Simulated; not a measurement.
# Direct or indirect: MgCl2 sheet (P-3m1)

```xyz
3
Lattice="3.6720 0.0868 0.0000 1.7584 3.2248 0.0000 0.0000 0.0000 17.7500" Properties=species:S:1:pos:R:3 pbc="T T T"
Cl    0.0718    0.0438   10.2480
Cl    1.8818    1.1476    7.5020
Mg    3.6920    2.2515    8.8750
```

Method: PBE, independent particles, without spin-orbit coupling, line width 0.15 eV (Gaussian). The band structure gives a fundamental gap of 5.98 eV. The spectrum of vertical transitions near the edge:

```json
{"E (eV)": "5.52", "absorbance (%), E ∥ xy": "0.00"}
{"E (eV)": "5.64", "absorbance (%), E ∥ xy": "0.00"}
{"E (eV)": "5.76", "absorbance (%), E ∥ xy": "0.05"}
{"E (eV)": "5.88", "absorbance (%), E ∥ xy": "0.44"}
{"E (eV)": "6.00", "absorbance (%), E ∥ xy": "1.39"}
{"E (eV)": "6.12", "absorbance (%), E ∥ xy": "2.12"}
{"E (eV)": "6.24", "absorbance (%), E ∥ xy": "2.27"}
{"E (eV)": "6.36", "absorbance (%), E ∥ xy": "2.24"}
{"E (eV)": "6.48", "absorbance (%), E ∥ xy": "2.21"}
{"E (eV)": "6.60", "absorbance (%), E ∥ xy": "2.21"}
{"E (eV)": "6.72", "absorbance (%), E ∥ xy": "2.22"}
{"E (eV)": "6.84", "absorbance (%), E ∥ xy": "2.24"}
{"E (eV)": "6.96", "absorbance (%), E ∥ xy": "2.27"}
{"E (eV)": "7.08", "absorbance (%), E ∥ xy": "2.32"}
{"E (eV)": "7.20", "absorbance (%), E ∥ xy": "2.47"}
```

(1) Is the gap direct or indirect, and about where do vertical transitions set in?

## Answers

(1) Direct: the band path has its least direct gap at the fundamental one, 5.98 eV, and the curves rise from there. Lines are broadened by 0.15 eV, which spreads the edge.

Note: cells built here by substitution need not match a known phase.

Wall times of the underlying runs (PBE, MgCl2, 3 atoms, k-mesh 8×8×1, cutoff 420 eV), all on 4 threads of AMD EPYC 9R45 (Zen 5), shared host:

| run | dense mesh | wall time |
| --- | --- | --- |
| cell relaxation | – | 3.1 s |
| SCF and bands | – | 0.87 s |
| SCF and optical response | 16×16×1 | 8.2 s |

[Logs are printed without paths, hosts, clocks, repeated set-up lines and the standing remarks that a program may print on its own settings, such as how far it seeks lower states.]
